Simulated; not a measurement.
**SrSnO3 (Pm-3m): the gap up the ladder of methods**

Aim: the gap of SrSnO3 (Pm-3m) at several levels of theory on one structure, with the time that each takes.

Program: an electronic-structure code. Level of theory: density functionals, hybrids and G0W0, plane waves, PAW. Results are calculated unless marked as measured.

Most raw output is cut from this account.

The database entry behind the starting cell is an old determination (1946), so it need not match the best structure at ambient conditions.

In doubt: masses and optical values from hybrid runs of this build are listed as unsure (steps 8, 9), which bears on the screening that GW takes from such a start.

## 1. The structure

The structure is cubic, space group Pm-3m (No. 221). Conventional cell: a = 4.025 Å, b = 4.025 Å, c = 4.025 Å, α = 90.00°, β = 90.00°, γ = 90.00°. Nearest to Sr lie 12 O at 2.85 Å. Sn has 6 O at 2.01 Å nearest. Nearest to O lie 2 Sn at 2.01 Å and 4 Sr at 2.85 Å. Farther neighbours and most contacts between anions are not listed.

The cell and positions come from the Crystallography Open Database and are kept as given unless a step says otherwise. The default PAW set here is soft_2. Its files were made with PBE.

## 2. LDA on the 6×6×6 mesh

Levels along a band path and on the mesh show where this functional puts the band edges.

This step: DFT, LDA, plane waves, PAW.

Contents of input.yaml:

```yaml
crystal:
  lattice:
    - [4.0254, 0.0, 0.0]
    - [0.0, 4.0254, 0.0]
    - [0.0, 0.0, 4.0254]
  atoms:
    - { symbol: Sr, position: [0.5, 0.5, 0.5] }
    - { symbol: Sn, position: [0.0, 0.0, 0.0] }
    - { symbol: O, position: [0.5, 0.0, 0.0] }
    - { symbol: O, position: [0.0, 0.5, 0.0] }
    - { symbol: O, position: [0.0, 0.0, 0.5] }
kpoints:
  mp_grid: { grid: [6, 6, 6] }
  band_path:
    path:
      - [[0.0, 0.0, 0.0], [0.0, 0.5, 0.0], [0.5, 0.5, 0.0], [0.0, 0.0, 0.0], [0.5, 0.5, 0.5], [0.0, 0.5, 0.0]]
      - [[0.5, 0.5, 0.5], [0.5, 0.5, 0.0]]
    npoints: 10
hamiltonian:
  xc: lda
scf:
  occupations: { method: fermi_dirac, width: 0.02 }
  n_extra_bands: 5
output:
  eigenvalues: true
  write_density: true
  write_potential: true
  elf: true
  volumetric_format: npy
```

Launch:

```bash
dft run input.yaml --threads 3 --pin off --max-ram 92160MiB --backend cuda --events-out ev --progress --plain --runs-dir out --devices 1 --max-vram 13GiB  # rebuilt from the run's record
```

Elapsed: 6.3 s, on 1 × NVIDIA H100 80GB HBM3 (shared by 6 runs) with 3 threads of AMD EPYC 7R13 (Zen 3), shared host; peak memory 0.94 GiB; 2.8 s of CPU time.

Numbers from this step:

- filled bands: 21
- gap: 1.624 eV
- valence top at: R
- conduction bottom at: Γ
- least direct gap: 2.486 eV

Over mesh and path the gap is 1.624 eV, from k = (0.500, 0.500, 0.500) to k = Γ. The least direct gap found is 2.486 eV, at k = Γ.

## 3. LDA+SOC on the 6×6×6 mesh

This run has two-component orbitals with spin-orbit coupling.

This step: DFT, LDA with spin-orbit coupling, plane waves, PAW.

input.yaml, the sections that differ from step 2:

```yaml
kpoints:
  mp_grid: { grid: [6, 6, 6] }
  band_path:
    path: [[0.0, 0.0, 0.0], [0.0, 0.5, 0.0], [0.5, 0.5, 0.0], [0.5, 0.5, 0.5]]
    npoints: 1
scf:
  occupations: { method: fixed }
  n_extra_bands: 10
magnetization:
  noncollinear: true
  spin_orbit: true
output:
  eigenvalues: true
# crystal, hamiltonian: as in step 2
```

It took 5 s on 1 × NVIDIA H100 80GB HBM3 (shared by 6 runs) with 3 threads; peak memory 0.95 GiB.

This step gave:

| Property | Result |
| --- | --- |
| gap | 1.625 eV |
| valence top at | R |
| conduction bottom at | Γ |
| least direct gap | 2.469 eV |

Over mesh and listed points the gap is 1.625 eV, from k = (0.500, 0.500, 0.500) to k = Γ. The least direct gap found is 2.469 eV, at k = Γ. LDA+SOC against LDA: 1.625 − 1.624 = +0.001 eV, with the same mesh, set of files (read in its fully relativistic form for the spin-orbit run) and cutoff, and both edges at the same k points. The spin-orbit run sees mesh and listed points alone, so its gap is an upper bound: the coupling can move an edge off these points, and the change over the zone, its sign included where it is small, is not known.

## 4. r2SCAN on the 6×6×6 mesh

r2SCAN is a meta-GGA: it depends on the kinetic-energy density as well as on the density and its gradient.

This step: DFT, r2SCAN, plane waves, PAW.

Edit input.yaml of step 3 so:

```diff
@@ -17,9 +17,6 @@
 hamiltonian:
-  xc: lda
+  xc: r2scan
 scf:
   occupations: { method: fixed }
-  n_extra_bands: 10
-magnetization:
-  noncollinear: true
-  spin_orbit: true
+  n_extra_bands: 5
 output:
```

It took 7 s on 1 × NVIDIA H100 80GB HBM3 (shared by 6 runs) with 3 threads; peak memory 0.96 GiB.

Numbers from this step:

```
gap                  : 2.554 eV
valence top at       : R
conduction bottom at : Γ
least direct gap     : 3.402 eV
```

Over mesh and listed points the gap is 2.554 eV, from k = (0.500, 0.500, 0.500) to k = Γ. The least direct gap found is 3.402 eV, at k = Γ. r2SCAN against LDA: 2.554 − 1.624 = +0.930 eV. The runs also differ in plane-wave cutoff (420 eV and 500 eV), so how much of this comes from the functional alone is not known.

## 5. HSE06 on the 4×4×4 mesh

HSE06 mixes in a quarter of exact exchange at short range.

This step: DFT, HSE06, plane waves, PAW.

Edit input.yaml of step 4 so:

```diff
@@ -12,3 +12,3 @@
 kpoints:
-  mp_grid: { grid: [6, 6, 6] }
+  mp_grid: { grid: [4, 4, 4] }
   band_path:
@@ -17,3 +17,3 @@
 hamiltonian:
-  xc: r2scan
+  xc: hse06
 scf:
```

It took 10 s on 1 × NVIDIA H100 80GB HBM3 (shared by 6 runs) with 3 threads; peak memory 1.1 GiB; 11 s of CPU time.

This step gave:

- gap: 3.525 eV
- valence top at: R
- conduction bottom at: Γ
- least direct gap: 4.364 eV
- exact-exchange fraction: 0.25

Over mesh and listed points the gap is 3.525 eV, from k = (0.500, 0.500, 0.500) to k = Γ. The least direct gap found is 4.364 eV, at k = Γ. HSE06 against LDA: 3.525 − 1.624 = +1.901 eV. The runs also differ in mesh (6×6×6 and 4×4×4), so how much of this comes from the functional alone is not known.

## 6. PBE0 on the 4×4×4 mesh

PBE0 mixes in a quarter of exact exchange at all distances.

This step: DFT, PBE0, plane waves, PAW.

Edit input.yaml of step 5 so:

```diff
@@ -17,3 +17,3 @@
 hamiltonian:
-  xc: hse06
+  xc: pbe0
 scf:
```

Elapsed: 11 s, on 1 × NVIDIA H100 80GB HBM3 (shared by 6 runs) with 3 threads; peak memory 1.1 GiB; 11 s of CPU time.

This step gave:

```yaml
gap: 4.257 eV
valence_top_at: R
conduction_bottom_at: Γ
least_direct_gap: 5.096 eV
exact_exchange_fraction: 0.25
```

Over mesh and listed points the gap is 4.257 eV, from k = (0.500, 0.500, 0.500) to k = Γ. The least direct gap found is 5.096 eV, at k = Γ. PBE0 against HSE06: 4.257 − 3.525 = +0.732 eV, with the same mesh, files and cutoff, and both edges at the same k points.

## 7. G0W0@LDA, 4×4×4 mesh, 516 empty bands, screening to 230 eV

G0W0 replaces the xc potential by a self-energy built once from the orbitals of the start. Levels are corrected in the window of bands that the input names, at points of the mesh.

This step: G0W0 on LDA, plane waves, PAW.

Edit input.yaml of step 6 so:

```diff
@@ -13,11 +13,11 @@
   mp_grid: { grid: [4, 4, 4] }
-  band_path:
-    path: [[0.0, 0.0, 0.0], [0.0, 0.5, 0.0], [0.5, 0.5, 0.0], [0.5, 0.5, 0.5]]
-    npoints: 1
 hamiltonian:
-  xc: pbe0
+  xc: lda
 scf:
   occupations: { method: fixed }
-  n_extra_bands: 5
-output:
-  eigenvalues: true
+gw:
+  n_empty_bands: 516
+  ecut_chi: 230.0
+  qp_bands: [v2, c2]
+  qp_kpoints: band_edges
+  screening: { model: contour_deformation }
```

Wall time 16 s (1 × NVIDIA H100 80GB HBM3 (shared by 6 runs) with 3 threads); peak memory 1.7 GiB.

Numbers from this step:

- bands summed: 537
- RPA ε∞ on this mesh (eigenvalues): 4.238, 4.238, 4.238
- plane waves in the screening matrix: 485
- G0W0 gap over the corrected points: 3.487 eV
- k of the valence top: -0.5, -0.5, -0.5
- k of the conduction bottom: 0, 0, 0
- starting gap on the mesh: 1.622 eV
- Z at the valence top: 0.7549
- Z at the conduction bottom: 0.8234
- least direct G0W0 gap over the corrected points: 4.337 eV

Over 6 of 10 irreducible mesh points the G0W0 gap is 3.487 eV, from k = (-0.500, -0.500, -0.500) to k = Γ. The LDA gap of this run on the mesh is 1.622 eV. The two states that bound the G0W0 gap lie that far apart at the start, so the correction of the gap is 3.487 − 1.622 = +1.865 eV.

## 8. G0W0@HSE06, 4×4×4 mesh, 516 empty bands, screening to 230 eV

This step: G0W0 on HSE06, plane waves, PAW.

Edit input.yaml of step 7 so:

```diff
@@ -14,3 +14,3 @@
 hamiltonian:
-  xc: lda
+  xc: hse06
 scf:
```

The job ended after 42 s (1 × NVIDIA H100 80GB HBM3 (shared by 6 runs) with 3 threads; peak memory 1.8 GiB; 49 s of CPU time).

This step gave:

```
bands summed                                    : 537
RPA ε∞ on this mesh (eigenvalues)               : 3.254, 3.254, 3.254
plane waves in the screening matrix             : 485
G0W0 gap over the corrected points              : 4.368 eV
k of the valence top                            : -0.5, -0.5, -0.5
k of the conduction bottom                      : 0, 0, 0
starting gap on the mesh                        : 3.525 eV
Z at the valence top                            : 0.7945
Z at the conduction bottom                      : 0.8549
least direct G0W0 gap over the corrected points : 5.229 eV
```

Over 7 of 10 irreducible mesh points the G0W0 gap is 4.368 eV, from k = (-0.500, -0.500, -0.500) to k = Γ. The HSE06 gap of this run on the mesh is 3.525 eV. The two states that bound the G0W0 gap lie that far apart at the start, so the correction of the gap is 4.368 − 3.525 = +0.843 eV. G0W0@HSE06 against G0W0@LDA with 537 bands: 4.368 − 3.487 = +0.881 eV, with the same mesh, files and cutoffs, and both edges at the same k points.

## 9. G0W0@PBE0, 4×4×4 mesh, 516 empty bands, screening to 230 eV

This step: G0W0 on PBE0, plane waves, PAW.

Edit input.yaml of step 8 so:

```diff
@@ -14,3 +14,3 @@
 hamiltonian:
-  xc: hse06
+  xc: pbe0
 scf:
```

The job ended after 36 s (1 × NVIDIA H100 80GB HBM3 (shared by 6 runs) with 3 threads; peak memory 1.8 GiB; 45 s of CPU time).

Numbers from this step:

* bands summed: 537
* RPA ε∞ on this mesh (eigenvalues): 3.108, 3.108, 3.108
* plane waves in the screening matrix: 485
* G0W0 gap over the corrected points: 4.574 eV
* k of the valence top: -0.5, -0.5, -0.5
* k of the conduction bottom: 0, 0, 0
* starting gap on the mesh: 4.257 eV
* Z at the valence top: 0.8044
* Z at the conduction bottom: 0.8620
* least direct G0W0 gap over the corrected points: 5.437 eV

Over 7 of 10 irreducible mesh points the G0W0 gap is 4.574 eV, from k = (-0.500, -0.500, -0.500) to k = Γ. The PBE0 gap of this run on the mesh is 4.257 eV. The two states that bound the G0W0 gap lie that far apart at the start, so the correction of the gap is 4.574 − 4.257 = +0.317 eV. G0W0@PBE0 against G0W0@HSE06 with 537 bands: 4.574 − 4.368 = +0.206 eV, with the same mesh, files and cutoffs, and both edges at the same k points. The program's warnings for this run: coarse exchange mesh.

## 10. The ladder

Each gap is the least one over the points named; times are wall times on shared hosts, not benchmarks. A G0W0 time includes the run's own self-consistent start. Runs with listed points see these and the mesh alone, so an edge that moves elsewhere is missed. Rows marked * are further runs, not shown as steps, whose inputs differ from the G0W0 step on the same start in the columns given; solver thresholds can differ too. Symmetry makes (0.500, 0.500, 0.500) and (-0.500, -0.500, -0.500) one point.

```tsv
level	mesh	files, cutoff	bands summed, screening	points	gap (eV)	valence top	conduction bottom	least direct gap (eV)	time
LDA	6×6×6	soft_2 PAW, 420 eV	-	mesh and path	1.624	(0.500, 0.500, 0.500)	Γ	2.486	6.3 s
LDA+SOC	6×6×6	soft_2 PAW, 420 eV	-	mesh and listed points	1.625	(0.500, 0.500, 0.500)	Γ	2.469	5 s
r2SCAN	6×6×6	soft_2 PAW, 500 eV	-	mesh and listed points	2.554	(0.500, 0.500, 0.500)	Γ	3.402	7 s
HSE06	4×4×4	soft_2 PAW, 420 eV	-	mesh and listed points	3.525	(0.500, 0.500, 0.500)	Γ	4.364	10 s
PBE0	4×4×4	soft_2 PAW, 420 eV	-	mesh and listed points	4.257	(0.500, 0.500, 0.500)	Γ	5.096	11 s
G0W0@LDA*	4×4×4	soft_2 PAW, 420 eV	105, 69 eV	6 of 10 irreducible mesh points	3.482	(-0.500, -0.500, -0.500)	Γ	4.328	7.9 s
G0W0@LDA*	4×4×4	soft_2 PAW, 420 eV	261, 138 eV	6 of 10 irreducible mesh points	3.453	(-0.500, -0.500, -0.500)	Γ	4.312	11 s
G0W0@LDA	4×4×4	soft_2 PAW, 420 eV	537, 230 eV	6 of 10 irreducible mesh points	3.487	(-0.500, -0.500, -0.500)	Γ	4.337	16 s
G0W0@HSE06	4×4×4	soft_2 PAW, 420 eV	537, 230 eV	7 of 10 irreducible mesh points	4.368	(-0.500, -0.500, -0.500)	Γ	5.229	42 s
G0W0@PBE0	4×4×4	soft_2 PAW, 420 eV	537, 230 eV	7 of 10 irreducible mesh points	4.574	(-0.500, -0.500, -0.500)	Γ	5.437	36 s
```

## 11. Outcome

| Quantity | Value |
| --- | --- |
| LDA, over mesh and path | 1.624 eV |
| LDA+SOC, over mesh and listed points | 1.625 eV |
| r2SCAN, over mesh and listed points | 2.554 eV |
| HSE06, over mesh and listed points | 3.525 eV |
| PBE0, over mesh and listed points | 4.257 eV |
| G0W0@LDA (537 bands, 4×4×4), over 6 of 10 irreducible mesh points | 3.487 eV |
| G0W0@HSE06, over 7 of 10 irreducible mesh points | 4.368 eV |
| G0W0@PBE0, over 7 of 10 irreducible mesh points | 4.574 eV |
| known limits | finite bands, screening cutoff and k mesh; no spin-orbit coupling in G0W0 |

**Reading.** The rows run from 1.624 eV (LDA) to 4.574 eV (G0W0@PBE0). They differ in mesh, plane-wave cutoff, bands and screening cutoff of G0W0 and the points over which the gap was sought as well as in level, so only pairs that share these are like for like. LDA+SOC against LDA: 1.625 − 1.624 = +0.001 eV, with the same mesh, set of files (read in its fully relativistic form for the spin-orbit run) and cutoff, and both edges at the same k points. The spin-orbit run sees mesh and listed points alone, so its gap is an upper bound: the coupling can move an edge off these points, and the change over the zone, its sign included where it is small, is not known. PBE0 against HSE06: 4.257 − 3.525 = +0.732 eV, with the same mesh, files and cutoff, and both edges at the same k points. G0W0@HSE06 against G0W0@LDA with 537 bands: 4.368 − 3.487 = +0.881 eV, with the same mesh, files and cutoffs, and both edges at the same k points. G0W0@PBE0 against G0W0@HSE06 with 537 bands: 4.574 − 4.368 = +0.206 eV, with the same mesh, files and cutoffs, and both edges at the same k points. G0W0@LDA (537 bands, 4×4×4) moves the gap of its own start on the mesh by 3.487 − 1.622 = +1.865 eV, between the same two levels. Both edges that LDA shows over mesh and path lie at k points where levels were corrected. Levels at other points were not corrected, so a lower G0W0 gap elsewhere in the zone is not ruled out. G0W0@HSE06 moves the gap of its own start on the mesh by 4.368 − 3.525 = +0.843 eV, between the same two levels. Both edges that HSE06 shows over mesh and listed points lie at k points where levels were corrected. Levels at other points were not corrected, so a lower G0W0 gap elsewhere in the zone is not ruled out. G0W0@PBE0 moves the gap of its own start on the mesh by 4.574 − 4.257 = +0.317 eV, between the same two levels. Both edges that PBE0 shows over mesh and listed points lie at k points where levels were corrected. Levels at other points were not corrected, so a lower G0W0 gap elsewhere in the zone is not ruled out. What spin-orbit coupling does to the G0W0 levels was not computed, so no sum with the G0W0 gap is formed. For G0W0@LDA: from 105 bands and 69 eV to 537 bands and 230 eV the gap moves by 3.487 − 3.482 = +0.005 eV (rung by rung 3.482, 3.453, 3.487 eV); bands and screening cutoff rise together, so their parts are not told apart. The gap turns back along the series (3.482, 3.453, 3.487 eV), so no line is drawn and the limit is not known. The other G0W0 rows are shown at one basis each (537 bands), so their distance from the limit is not known here. For G0W0@PBE0: the program's warnings for this run: coarse exchange mesh. The G0W0 runs are scalar-relativistic. This is the ideal cubic cell; tilts or off-centring, which many perovskites show locally, are not in it. No pair of G0W0 runs that differ in the mesh alone is shown (4×4×4 is a supercell whose nearest images lie 16 Å apart), so the error from the mesh is not known here. G0W0@LDA runs of this series with other atomic data on the same mesh, not shown as steps, give 3.668 eV (hard PAW, 930 eV, 790 bands, screening to 299 eV); where bands and cutoffs differ too, the part of the files is not isolated.

[Paths, hosts, dates, memory and timing lines, banners, echoed tables and standing remarks are left out of the program output.]

[Logs are printed without paths, hosts, clocks, repeated set-up lines and the standing remarks that a program may print on its own settings, such as how far it seeks lower states.]

[Runs of the session that timed out or met a known fault of the program may be left out.]

[Cells called generated may have been cut or substituted from an entry of the Crystallography Open Database or the Materials Project.]

[Hosts, paths, dates, database ids (printed as entryN), source tags and the programs' standing remarks are cut or masked in the printed files.]

[Where an RPA ε∞ is given, it is that of the G0W0 mesh and is not shown converged in it. Names of k-points follow the symmetry that the program found, which can be lower than the space group named. Band edges on a path are those of the sampled points; other points can move an edge, and change direct to indirect where valleys lie close.]

[Hybrid gaps are those of their k-mesh and are not shown converged in it.]
